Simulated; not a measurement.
**Cost against accuracy in the optics of MoSe2**

Settings are changed, step by step, from a base run on MoSe2. The cell comes from an older database entry, whose edges can differ from later determinations, mostly by under a per cent.

Calculated with an electronic-structure code; DFT, PBE, plane-wave PAW, default files, scalar-relativistic, independent-particle optical response without local fields.

The database entry behind the starting cell has ideal inner coordinates that were not refined, so it need not match the best structure at ambient conditions.

In doubt: masses and optical values from hybrid runs of this build are listed as unsure, which bears on optical spectra.

## 1. Set-up

It takes space group P6_3/mmc (No. 194, hexagonal). Conventional cell: a = 3.288 Å, b = 3.288 Å, c = 12.900 Å, α = 90.00°, β = 90.00°, γ = 120.00°. Nearest to Mo lie 6 Se at 2.49 Å. Nearest to Se lie 3 Mo at 2.49 Å. Farther neighbours and most contacts between anions are not listed.

## 2. Spectrum

The spectrum is a sum over vertical transitions between filled and empty bands at the fixed density, so many empty bands are needed.

Input file input.yaml:

```yaml
crystal:
  lattice:
    - [3.288, 0.0, 0.0]
    - [-1.644, 2.8474915276, 0.0]
    - [0.0, 0.0, 12.9]
  atoms:
    - { symbol: Mo, position: [0.6666666667, 0.3333333333, 0.75] }
    - { symbol: Mo, position: [0.3333333333, 0.6666666667, 0.25] }
    - { symbol: Se, position: [0.6666666667, 0.3333333333, 0.375] }
    - { symbol: Se, position: [0.3333333333, 0.6666666667, 0.875] }
    - { symbol: Se, position: [0.6666666667, 0.3333333333, 0.125] }
    - { symbol: Se, position: [0.3333333333, 0.6666666667, 0.625] }
kpoints:
  mp_grid: { grid: [8, 8, 2] }
scf:
  occupations: { method: fixed }
hamiltonian:
  xc: pbe
  pseudopotentials: { kind: paw }
output:
  optics:
    e_range: [0, 20]
    de: 0.05
    sigma: 0.1
    nscf_kmesh: { grid: [9, 9, 2] }
    bands: { spectra_wanted_up_to: 20 }
```

The run is started by

```bash
$ dft run input.yaml --threads 4 --pin off --max-ram 8192MiB --backend cpu --events-out ev --progress --plain --runs-dir out
```

Numbers of over 12 decimals in the logs are rounded to 6 here.

Log:

```text
[...]
Crystal: 6 atoms, lattice volume = 120.777 Å³
Basis set: ecut = 420 eV, 2395 PW (Γ)
Bands: 56, of which v1, the nominal top of the filled ones, is band 46 counted from 1 (45 counted from 0)
[...]
Space group: P63/mmc (ITA 194), of the structure as read, at distance tolerance 4.9e-5 Å
k-points: 20 of 128
[...]
preconditioner: auto → Resta (q_TF=auto, 2.607 Å⁻¹)  ε∞=6.3  [insulator: Δε(μ)=0.945 eV  Ē_g=8.804 eV  n_scr=40 (ndim 8)  ℏωp=20.3 eV  f_vac=0.059  ε∞_Penn≈6.3]
[...]
SCF 1 converged in 10 iterations: F = -31792.218890 eV  dr2 = 7.88e-12
[...]
SCF converged after 10 iterations
Free energy (F): -31792.218890 eV
[...]
Fermi energy:    12.587282 eV
[...]
(head of the table of spectra)
# eps_inf(xx yy zz) = 17.277739 17.277739 10.525467
# eps_inf_bands = all
# eps_inf_summed_bands(xx yy zz) = 17.234296 17.234296 10.484015
# eps_inf_completed(xx yy zz) = 17.277739 17.277739 10.525467
# k_sum = mesh_cells
# eps2_relative_error = 0.0006
# eps_inf_relative_error = 0.0037
# f_sum_n_eff(xx yy zz) = 47.692237 47.692237 47.815575 of n_electrons = 92.000000
# f_sum_n_eff_momentum_only(xx yy zz) = 41.921315 41.921315 41.898516
# n_bands = 112
# n_bands_set_by = photon_energy
# valid_up_to_ev = 30.324881
# evaluated_top_ev = 93.800000
# all_electron_strengths = true
# band_completion = completed
# lanczos_steps = 7
# wanted_up_to_ev = 20.000000
# change_inside_cells = 0.0019 (estimated)
```

The job ended after 2.3 min (4 threads of Arm Neoverse V2, shared host; peak memory 1.7 GiB).

This step gave:

```
electronic dielectric constant ε∞, mean over x, y and z (by symmetry where fewer were run)                                                          : 15.03
absorption onset, first axis (α over 10⁴ cm⁻¹, or the direct gap if that lies higher)                                                               : 1.377 eV
main peak of Im epsilon, first axis                                                                                                                 : 2.772 eV
photocurrent from vertical transitions in a film 500 nm thick on a perfect mirror (two passes), AM1.5G, no front reflection, all carriers collected : 33.69 mA/cm²
least direct gap on the mesh                                                                                                                        : 1.377 eV
bands summed                                                                                                                                        : 112
spectra valid up to                                                                                                                                 : 30.32 eV
program's estimate of the k-sum error in Im epsilon                                                                                                 : 0.06 %
electrons in the f-sum                                                                                                                              : 47.69
```

The Im ε has structure finer than the step of the table below, so its rows give means over 0.5 eV, whole bins alone (the curve runs from 0 to 20 eV). Peaks (eV: height): E ∥ x or y 2.75: 29.5, 4.20: 20.2, 9.90: 6.32; E ∥ z 2.40: 8.32, 4.75: 24.9, 5.45: 19.8, 8.80: 10.1.

The Im ε by photon energy; means over each step:

```
photon energy (eV)  E ∥ x or y    E ∥ z
               0.5           0        0
               1.0     0.00555        0
               1.5        5.02  0.00564
               2.0        10.1     1.03
               2.5        25.5     6.73
               3.0        24.7     5.65
               3.5        15.2     5.69
               4.0        16.3     6.87
               4.5        15.0     14.2
               5.0        11.7     19.5
               5.5        9.48     17.1
               6.0        8.30     8.69
               6.5        5.55     5.92
               7.0        3.91     6.60
               7.5        3.10     6.66
               8.0        1.95     6.23
               8.5        2.70     8.70
               9.0        3.69     8.63
               9.5        4.89     6.76
              10.0        5.96     6.02
              10.5        4.91     4.67
              11.0        4.52     4.64
              11.5        3.72     3.40
              12.0        2.78     2.50
              12.5        2.48     1.97
              13.0        2.42     1.83
              13.5        2.05     1.99
              14.0        2.17     2.82
              14.5        1.76     1.72
              15.0        1.62     1.77
              15.5        1.27     1.26
              16.0        1.12    0.872
              16.5        1.06    0.658
              17.0       0.899    0.670
              17.5       0.707    0.449
              18.0       0.589    0.436
              18.5       0.534    0.376
              19.0       0.464    0.382
              19.5       0.394    0.400
```

## 3. Base functional on a coarse mesh, 6×6×2

To tell the functional's effect from that of the sum over k, the base functional is repeated as a sum at the points of a coarse mesh.

input.yaml, the sections that differ from step 2:

```yaml
kpoints:
  mp_grid: { grid: [5, 5, 1] }
scf:
  occupations: { method: fixed }
  n_extra_bands: 20
output:
  optics:
    e_range: [0, 12]
    de: 0.05
    sigma: 0.2
    nscf_kmesh: { grid: [6, 6, 2] }
    kdotp_interpolation: "off"
    bands: scf
# crystal, hamiltonian: as in step 2
```

Log:

```text
[...]
Crystal: 6 atoms, lattice volume = 120.777 Å³
Basis set: ecut = 420 eV, 2395 PW (Γ)
Bands: 66, of which v1, the nominal top of the filled ones, is band 46 counted from 1 (45 counted from 0)
[...]
k-points: 5 of 25
[...]
SCF 1 converged in 10 iterations: F = -31792.184582 eV  dr2 = 4.82e-12
[...]
SCF converged after 10 iterations
Free energy (F): -31792.184582 eV
[...]
Fermi energy:    12.588643 eV
[...]
(head of the table of spectra)
# eps_inf(xx yy zz) = 17.702379 17.702379 10.367369
# eps_inf_bands = summed_by_request
# eps_inf_summed_bands(xx yy zz) = 17.702379 17.702379 10.367369
# k_sum = mesh_points (output.optics.kdotp_interpolation: off)
# eps_inf_relative_error = 0.0940
# f_sum_n_eff(xx yy zz) = 37.980435 37.980435 38.575981 of n_electrons = 92.000000
# f_sum_n_eff_momentum_only(xx yy zz) = 34.818895 34.818895 35.046947
# n_bands = 66
# valid_up_to_ev = 11.523486
# evaluated_top_ev = 74.650000
# all_electron_strengths = true
```

Run time: 3.1 s. Hardware: 4 threads; peak memory 0.44 GiB; 10 s of CPU time.

Numbers from this step:

- electronic dielectric constant ε∞, mean over x, y and z (by symmetry where fewer were run): 15.26
- centre of weight of the strongest loss peak in the window: 8.267 eV
- bands summed: 66
- spectra valid up to: 11.52 eV
- electrons in the f-sum: 37.98

The sum runs over mesh points 0.37 Å⁻¹ apart with no interpolation, so peaks are partly noise of the mesh, and static values can be far off.

The runs together, line E ∥ x or y. The Im ε, E ∥ x or y by photon energy; read off at these points:

```
photon energy (eV)  base run  base functional on a coarse mesh, 6×6×2
               0.0         0                                        0
               1.0         0                                    0.161
               2.0      8.18                                     3.24
               2.8      29.4                                     28.6
               3.0      25.7                                     30.3
               4.0      14.4                                     13.6
               4.2      20.2                                     14.3
               4.8      12.2                                     19.3
               5.0      12.3                                     15.4
               6.0      8.29                                     8.00
               7.0      3.65                                     2.11
               8.0      1.86                                     2.77
               9.0      3.65                                     2.91
              10.0      6.20                                     5.03
              11.0      4.75                                     3.87
              12.0      2.72                                        -
              13.0      2.43                                        -
              14.0      2.30                                        -
              15.0      1.69                                        -
              16.0      1.14                                        -
              17.0     0.900                                        -
              18.0     0.589                                        -
              19.0     0.464                                        -
              20.0     0.337                                        -
```

ε∞ goes from 15.0 to 15.3 and the least direct gap stays at 1.38 eV, in 2.3 % of the base run's time. The lines are 0.2 eV wide here and 0.1 eV there, which moves peaks by itself. This run lacks the estimate for the higher bands; the summed bands alone gave 15.0 in the other.

## 4. Hybrid HSE06

A hybrid functional mixes in exact exchange, which opens the gap towards quasiparticle values at a higher cost.

This step: DFT, HSE06, plane-wave PAW, default files, scalar-relativistic, independent-particle optical response without local fields.

input.yaml: that of step 3 with these lines changed.

```diff
@@ -18,3 +18,3 @@
 hamiltonian:
-  xc: pbe
+  xc: hse06
   pseudopotentials: { kind: paw }
@@ -26,3 +26,2 @@
     nscf_kmesh: { grid: [6, 6, 2] }
-    kdotp_interpolation: "off"
     bands: scf
```

Log:

```text
[...]
Crystal: 6 atoms, lattice volume = 120.777 Å³
Basis set: ecut = 420 eV, 2395 PW (Γ)
Bands: 66, of which v1, the nominal top of the filled ones, is band 46 counted from 1 (45 counted from 0)
[...]
k-points: 5 of 25
[...]
SCF 4 converged in 4 iterations: F = -31802.217662 eV  dr2 = 5.24e-12
[...]
Free energy (F): -31802.217662 eV
[...]
Fermi energy:    12.230129 eV
[...]
(head of the table of spectra)
# eps_inf(xx yy zz) = 13.740498 13.740498 8.332024
# eps_inf_bands = summed_by_request
# eps_inf_summed_bands(xx yy zz) = 13.740498 13.740498 8.332024
# k_sum = mesh_points (a hybrid's exchange is known at the k-points alone)
# f_sum_n_eff(xx yy zz) = 42.697467 42.697467 43.137712 of n_electrons = 92.000000
# f_sum_n_eff_momentum_only(xx yy zz) = 31.093057 31.093057 31.308478
# n_bands = 66
# valid_up_to_ev = 8.027943
# loss_band_truncation_warned_of = loss_summed_bands_xx loss_summed_bands_yy loss_summed_bands_zz
# evaluated_top_ev = 79.850000
# all_electron_strengths = true
```

Elapsed: 13 min, on 4 threads; peak memory 1.3 GiB; 46 min of CPU time.

This step gave:

```
electronic dielectric constant ε∞, mean over x, y and z (by symmetry where fewer were run) : 11.94
least direct gap on the mesh                                                               : 1.800 eV
spectra valid up to                                                                        : 8.028 eV
electrons in the f-sum                                                                     : 42.70
```

The sum runs over mesh points 0.37 Å⁻¹ apart with no interpolation, so peaks are partly noise of the mesh, and static values can be far off.

The runs together, line E ∥ x or y. Table of Im ε, E ∥ x or y by photon energy; read off at these points:

```
photon energy (eV)  yardstick  hybrid HSE06
             0.750     2.6e-4             0
             1.000      0.161             0
             1.250       5.68       0.00239
             1.450       14.7         0.247
             1.500       14.4         0.589
             1.750       2.73          9.09
             2.000       3.24          10.9
             2.250       14.8         0.959
             2.500       26.7         0.624
             2.750       28.4          7.59
             2.950       30.4          16.3
             3.000       30.3          17.8
             3.250       21.3          20.2
             3.500       11.6          23.5
             3.750       15.3          23.7
             4.000       13.6          18.5
             4.250       13.7          10.4
             4.500       12.2          10.5
             4.750       18.5          11.9
             4.850       19.4          11.9
             5.000       15.4          13.9
             5.250       8.92          9.49
             5.500       8.62          10.9
             5.750       8.38          15.3
             5.850       8.00          16.5
             6.000       8.00          14.3
             6.250       8.78          8.22
             6.500       6.33          7.29
             6.750       3.86          7.72
             7.000       2.11          7.29
             7.250       3.64          7.70
             7.500       2.83          8.00
             7.750       2.23          3.75
             8.000       2.77          3.05
             8.250       3.57             -
             8.500       3.56             -
             8.750       2.14             -
             9.000       2.91             -
             9.250       3.64             -
             9.500       5.21             -
             9.750       7.31             -
            10.000       5.03             -
            10.250       4.21             -
            10.500       5.45             -
            10.750       5.15             -
            11.000       3.87             -
            11.250       3.25             -
            11.500       3.24             -
```

Against “base functional on a coarse mesh, 6×6×2”: ε∞ goes from 15.3 to 11.9 and the least direct gap goes from 1.38 to 1.80 eV, at 245 times that run's time.

## 5. Functional LDA

The cell stays as it is, so only the potential changes with the functional.

This step: DFT, LDA, plane-wave PAW, default files, scalar-relativistic, independent-particle optical response without local fields.

input.yaml: that of step 4 with these lines changed.

```diff
@@ -13,8 +13,7 @@
 kpoints:
-  mp_grid: { grid: [5, 5, 1] }
+  mp_grid: { grid: [8, 8, 2] }
 scf:
   occupations: { method: fixed }
-  n_extra_bands: 20
 hamiltonian:
-  xc: hse06
+  xc: lda
   pseudopotentials: { kind: paw }
@@ -22,6 +21,6 @@
   optics:
-    e_range: [0, 12]
+    e_range: [0, 20]
     de: 0.05
-    sigma: 0.2
-    nscf_kmesh: { grid: [6, 6, 2] }
-    bands: scf
+    sigma: 0.1
+    nscf_kmesh: { grid: [9, 9, 2] }
+    bands: { spectra_wanted_up_to: 20 }
```

Log:

```text
[...]
Crystal: 6 atoms, lattice volume = 120.777 Å³
Basis set: ecut = 420 eV, 2395 PW (Γ)
Bands: 56, of which v1, the nominal top of the filled ones, is band 46 counted from 1 (45 counted from 0)
[...]
k-points: 20 of 128
[...]
SCF 1 converged in 10 iterations: F = -31223.056721 eV  dr2 = 6.87e-12
[...]
SCF converged after 10 iterations
Free energy (F): -31223.056721 eV
[...]
Fermi energy:    12.287745 eV
[...]
(head of the table of spectra)
# eps_inf(xx yy zz) = 17.568362 17.568362 10.834796
# eps_inf_bands = all
# eps_inf_summed_bands(xx yy zz) = 17.524830 17.524830 10.793220
# eps_inf_completed(xx yy zz) = 17.568362 17.568362 10.834796
# k_sum = mesh_cells
# eps2_relative_error = 0.0005
# eps_inf_relative_error = 0.0037
# f_sum_n_eff(xx yy zz) = 47.682329 47.682329 47.795024 of n_electrons = 92.000000
# f_sum_n_eff_momentum_only(xx yy zz) = 41.976679 41.976679 41.953100
# n_bands = 112
# n_bands_set_by = photon_energy
# valid_up_to_ev = 30.219678
# evaluated_top_ev = 93.550000
# all_electron_strengths = true
# band_completion = completed
# lanczos_steps = 7
# wanted_up_to_ev = 20.000000
# change_inside_cells = 0.0020 (estimated)
```

The job ended after 2.3 min (4 threads; peak memory 1.7 GiB; 9.2 min of CPU time).

Numbers from this step:

* electronic dielectric constant ε∞, mean over x, y and z (by symmetry where fewer were run): 15.32
* absorption onset, first axis (α over 10⁴ cm⁻¹, or the direct gap if that lies higher): 1.373 eV
* main peak of Im epsilon, first axis: 2.744 eV
* photocurrent from vertical transitions in a film 500 nm thick on a perfect mirror (two passes), AM1.5G, no front reflection, all carriers collected: 33.81 mA/cm²
* least direct gap on the mesh: 1.373 eV
* bands summed: 112
* spectra valid up to: 30.22 eV
* program's estimate of the k-sum error in Im epsilon: 0.05 %
* electrons in the f-sum: 47.68

The Im ε, E ∥ x or y has structure finer than the step of the table below, so its rows give means over 1 eV, whole bins alone (the curve runs from 0 to 20 eV). Peaks (eV: height): base run 2.8: 29.5, 4.2: 20.2, 9.9: 6.32; functional LDA 2.8: 29.7, 4.2: 20.5, 9.8: 6.17.

The runs together, line E ∥ x or y. The Im ε, E ∥ x or y by photon energy; means over each step:

```
photon energy (eV)  base run  functional LDA
                 1     0.553           0.557
                 2      13.1            13.8
                 3      22.9            23.0
                 4      16.1            16.4
                 5      11.8            11.8
                 6      7.89            7.85
                 7      4.08            4.01
                 8      2.23            2.35
                 9      3.76            3.92
                10      5.50            5.37
                11      4.46            4.36
                12      2.89            2.75
                13      2.37            2.31
                14      2.05            2.01
                15      1.57            1.55
                16      1.12            1.12
                17     0.903           0.899
                18     0.594           0.593
                19     0.464           0.461
```

ε∞ goes from 15.0 to 15.3, the least direct gap goes from 1.38 to 1.37 eV, the onset goes from 1.38 to 1.37 eV and the main peak goes from 2.77 to 2.74 eV, at about the same cost.

(Continued in part 2 of 2.)

[Logs are printed without paths, hosts, clocks, repeated set-up lines and the standing remarks that a program may print on its own settings, such as how far it seeks lower states.]

[Hosts, paths, dates, database ids (printed as entryN), source tags and the programs' standing remarks are cut or masked in the printed files.]
